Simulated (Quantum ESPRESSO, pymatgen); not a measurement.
# How much do settings move the PBEsol cell of Ba2CoWO6?, part 2 of 2

The experiment: a structure determination of Ba2CoWO6 (Journal of Applied Physics 38 1459 1967; from the Crystallography Open Database) gives coordinates of symmetry Fm-3m and, in the standard setting, a = 8.1030 Å; the temperature isn't stated. Of 1 other database entry left by a screen for date, conditions and known doubts (one for each paper, copies merged, outliers from papers on other subjects dropped), 1 agrees within 0.3 % on the edges; its volume differs by +0.2 %. The runs start from another database entry of the same phase, one of these (a = 8.1080 Å). The calculations give a static lattice, without the thermal and zero-point expansion that the measured cell holds, so a cell somewhat smaller than measured can be the better one. Measured, Ba2CoWO6 is antiferromagnetic below 14 K (arxiv:2408.08680), and the spin runs start from parallel moments. Before PBEsol is judged against this, how far do numerical settings move its result?

Plane-wave DFT relaxations.

So far. Step 3 (PBEsol, cutoff 735 eV): PBEsol, cutoff 735 eV: volume error -2.4 %, against -2.6 % for PBEsol; the edges move by 0.07 % at most. Step 4 (PBEsol, k-mesh 4×4×4): PBEsol, k-mesh 4×4×4: volume error -2.6 %, against -2.6 % for PBEsol; the edges move by 0.00 % at most.

### 5. PBEsol, cutoff 408 eV

Level of this step: DFT, PBEsol, plane waves, GBRV 1.5 ultrasoft potentials, scalar-relativistic, ferromagnetic start, cell and ions relaxed at zero pressure, no thermal or zero-point expansion (Quantum ESPRESSO).

This run takes the base input with another plane-wave cutoff, for wavefunctions and density alike. Stress converges more slowly with the basis than energy does, so cells feel a low cutoff first.

The input, pw.in:

```
&control
  calculation = 'vc-relax'
  pseudo_dir = './'
  outdir = './tmp'
  disk_io = 'none'
  tstress = .true.
  tprnfor = .true.
  forc_conv_thr = 3.89e-04
  etot_conv_thr = 1.0e-4
  nstep = 60
/
&system
  ibrav = 0
  nat = 10
  ntyp = 4
  ecutwfc = 30
  ecutrho = 180
  occupations = 'smearing'
  smearing = 'fd'
  degauss = 0.00367
  nspin = 2
  starting_magnetization(2) = 0.40
/
&electrons
  conv_thr = 5.0e-08
  mixing_beta = 0.4
  electron_maxstep = 120
/
&ions
/
&cell
  press_conv_thr = 0.15
/
ATOMIC_SPECIES
  Ba 137.327 ba_pbesol_v1.uspp.F.UPF
  Co 58.933 co_pbesol_v1.2.uspp.F.UPF
  W 183.840 w_pbesol_v1.2.uspp.F.UPF
  O 15.999 o_pbesol_v1.2.uspp.F.UPF
CELL_PARAMETERS angstrom
  0.00000000 4.05399500 4.05399500
  4.05399500 0.00000000 4.05399500
  4.05399500 4.05399500 0.00000000
ATOMIC_POSITIONS crystal
  Ba 0.25000000 0.25000000 0.25000000
  Ba 0.75000000 0.75000000 0.75000000
  Co 0.00000000 0.00000000 0.00000000
  W 0.50000000 0.50000000 0.50000000
  O 0.73750000 0.26250000 0.26250000
  O 0.26250000 0.73750000 0.26250000
  O 0.26250000 0.73750000 0.73750000
  O 0.73750000 0.26250000 0.73750000
  O 0.26250000 0.26250000 0.73750000
  O 0.73750000 0.73750000 0.26250000
K_POINTS automatic
  6 6 6 0 0 0
```

Started as:

```console
> OMP_NUM_THREADS=1 mpirun -n 4 pw.x -nk 4 -in pw.in > pw.x.log
```

The program printed:

```text
[banner, memory and clock lines left out]
Program PWSCF v.7.5 starts

          URL

     Message from routine setup:
     using ibrav=0 with symmetry is DISCOURAGED, use correct ibrav instead

     G-vector sticks info

     bravais-lattice index     =            0
     lattice parameter (alat)  =      10.8342  a.u.
     unit-cell volume          =     899.2413 (a.u.)^3
     number of atoms/cell      =           10
[...]
Computing stress (Cartesian axis) and pressure

     negative rho (up, down):  1.147E-01 1.148E-01
          total   stress  (Ry/bohr**3)                   (kbar)     P=      -56.23
[...]
0.00000000  -0.00038223   0.00000000            0.00      -56.23        0.00
  -0.00000000   0.00000000  -0.00038223           -0.00        0.00      -56.23

     Message from routine punch:
     Nothing written, as per user request (disk_io='none')

     [... timings left out ...]
[key lines of the parts left out:]
!    total energy              =    -791.76112512 Ry
total magnetization       =     3.00 Bohr mag/cell
the Fermi energy is    13.4726 ev
convergence has been achieved in  13 iterations
```

Elapsed: 2.9 min, on 4 MPI ranks of Arm Neoverse V2, shared host; peak memory 0.77 GiB; 12 min of CPU time.

Conventional cell: a = 7.9083 Å (-2.40 %); volume 12.365 Å³ an atom; total moment 3.00 μB a primitive cell.

The last calculation, on a fresh basis, leaves -5.62 GPa. So large a residue means that the walk and the final basis disagree, and the cell can't be trusted at this setting.

PBEsol, cutoff 408 eV: volume error -7.0 %, against -2.6 % for PBEsol; the edges move by 1.53 % at most.

It is left out of the comparison.

### 6. PBEsol, k-mesh 8×8×8

This run takes the base input with another k-mesh, to see whether the cell has converged in Brillouin-zone sampling.

pw.in: that of step 5 with these lines changed.

```diff
@@ -15,4 +15,4 @@
   ntyp = 4
-  ecutwfc = 30
-  ecutrho = 180
+  ecutwfc = 40
+  ecutrho = 240
   occupations = 'smearing'
@@ -54,2 +54,2 @@
 K_POINTS automatic
-  6 6 6 0 0 0
+  8 8 8 0 0 0
```

The program printed:

```text
[banner, memory and clock lines left out]
Program PWSCF v.7.5 starts

          URL

     Message from routine setup:
     using ibrav=0 with symmetry is DISCOURAGED, use correct ibrav instead

     G-vector sticks info

     bravais-lattice index     =            0
     lattice parameter (alat)  =      10.8342  a.u.
     unit-cell volume          =     899.2413 (a.u.)^3
     number of atoms/cell      =           10
[...]
Computing stress (Cartesian axis) and pressure

     negative rho (up, down):  1.193E-01 1.193E-01
          total   stress  (Ry/bohr**3)                   (kbar)     P=       -0.56
[...]
-0.00000000  -0.00000384  -0.00000000           -0.00       -0.56       -0.00
  -0.00000000  -0.00000000  -0.00000384           -0.00       -0.00       -0.56

     Message from routine punch:
     Nothing written, as per user request (disk_io='none')

     [... timings left out ...]
[key lines of the parts left out:]
!    total energy              =    -791.87917016 Ry
total magnetization       =     3.00 Bohr mag/cell
the Fermi energy is    12.6448 ev
convergence has been achieved in  14 iterations
```

Wall time 7.9 min (4 MPI ranks); peak memory 1.1 GiB.

Conventional cell: a = 8.0312 Å (-0.89 %); volume 12.950 Å³ an atom; total moment 3.00 μB a primitive cell.

PBEsol, k-mesh 8×8×8: volume error -2.6 %, against -2.6 % for PBEsol; the edges move by 0.00 % at most.

### 7. PBEsol (QE, PseudoDojo)

Quantum ESPRESSO runs PBEsol again with another set of potentials, PseudoDojo 0.4.1 norm-conserving, and a cutoff of 1143 eV that wasn't tested.

pw.in: that of step 6 with these lines changed.

```diff
@@ -15,4 +15,4 @@
   ntyp = 4
-  ecutwfc = 40
-  ecutrho = 240
+  ecutwfc = 84
+  ecutrho = 336
   occupations = 'smearing'
@@ -34,6 +34,6 @@
 ATOMIC_SPECIES
-  Ba 137.327 ba_pbesol_v1.uspp.F.UPF
-  Co 58.933 co_pbesol_v1.2.uspp.F.UPF
-  W 183.840 w_pbesol_v1.2.uspp.F.UPF
-  O 15.999 o_pbesol_v1.2.uspp.F.UPF
+  Ba 137.327 Ba.upf
+  Co 58.933 Co.upf
+  W 183.840 W.upf
+  O 15.999 O.upf
 CELL_PARAMETERS angstrom
@@ -54,2 +54,2 @@
 K_POINTS automatic
-  8 8 8 0 0 0
+  6 6 6 0 0 0
```

The program printed:

```text
[banner, memory and clock lines left out]
Program PWSCF v.7.5 starts

          URL

     Message from routine setup:
     using ibrav=0 with symmetry is DISCOURAGED, use correct ibrav instead

     G-vector sticks info

     bravais-lattice index     =            0
     lattice parameter (alat)  =      10.8342  a.u.
     unit-cell volume          =     899.2413 (a.u.)^3
     number of atoms/cell      =           10
[...]
Computing stress (Cartesian axis) and pressure

          total   stress  (Ry/bohr**3)                   (kbar)     P=       -1.68
[...]
0.00000000  -0.00001145   0.00000000            0.00       -1.68        0.00
   0.00000000   0.00000000  -0.00001145            0.00        0.00       -1.68

     Message from routine punch:
     Nothing written, as per user request (disk_io='none')

     [... timings left out ...]
[key lines of the parts left out:]
!    total energy              =    -768.27995172 Ry
total magnetization       =     3.00 Bohr mag/cell
the Fermi energy is    12.6716 ev
convergence has been achieved in  14 iterations
```

Elapsed: 7 min, on 4 MPI ranks; peak memory 1.1 GiB.

Conventional cell: a = 8.0188 Å (-1.04 %); volume 12.890 Å³ an atom; total moment 3.00 μB a primitive cell.

PBEsol (QE, PseudoDojo): volume error -3.1 %, against -2.6 % for PBEsol; the edges move by 0.15 % at most.

### 8. All runs together

```
                    run  Δa (%)  ΔV (%)  largest atom shift from the start (Å)  wall time
                 PBEsol   -0.89    -2.6                                  0.031    4.1 min
  PBEsol, cutoff 735 eV   -0.82    -2.4                                  0.030    7.4 min
   PBEsol, k-mesh 4×4×4   -0.89    -2.6                                  0.032    2.7 min
   PBEsol, k-mesh 8×8×8   -0.89    -2.6                                  0.031    7.9 min
PBEsol (QE, PseudoDojo)   -1.04    -3.1                                  0.027      7 min
```

Shifts are changes of fractional coordinates times the final cell. Quantum ESPRESSO times are on 4 MPI ranks of Arm Neoverse V2, shared host.

### 9. Summary of results

```
measured volume                  : 13.301 Å³ an atom
PBEsol, base settings            : 12.950 Å³ an atom (-2.6 %)
range over the runs of the table : -3.1 to -2.4 %
```

What this shows: Among the runs of the table, settings and potentials move the PBEsol volume by 0.4 points at most (PBEsol (QE, PseudoDojo)) and single edges by 0.15 %, against a volume error of -2.6 % in the base run. A denser mesh and a higher cutoff move no edge by more than 0.07 %. With other potentials the volume differs by -0.4 points (PBEsol (QE, PseudoDojo)); their own cutoffs and meshes weren't tested, so this compares set-ups and not programs. Thermal and zero-point motion add to the measured volume, from a few tenths of a percent in stiff or open networks to a few percent in soft salts, soft metals and crystals of the lightest elements. A static lattice lacks it, so the fair target lies below the measured volume, by an amount that wasn't calculated. The other entries differ from the reference by up to 0.2 % in volume. Measured, Ba2CoWO6 is antiferromagnetic below 14 K (arxiv:2408.08680), so the room-temperature cell is that of the paramagnetic state. The ferromagnetic start is therefore the wrong order, and the errors mix the functional with it. No run shown here has spin-orbit coupling, which can matter for elements this heavy. The series held 10 more runs that this account leaves out, of which 2 used unsound settings on purpose. Their results may lie outside the ranges given here.

[Logs are printed without paths, hosts, clocks, repeated set-up lines and the standing remarks that a program may print on its own settings, such as how far it seeks lower states.]

[Hosts, paths, dates, database ids (printed as entryN), source tags and the programs' standing remarks are cut or masked in the printed files.]

[Quantum ESPRESSO's closing line is left out.]
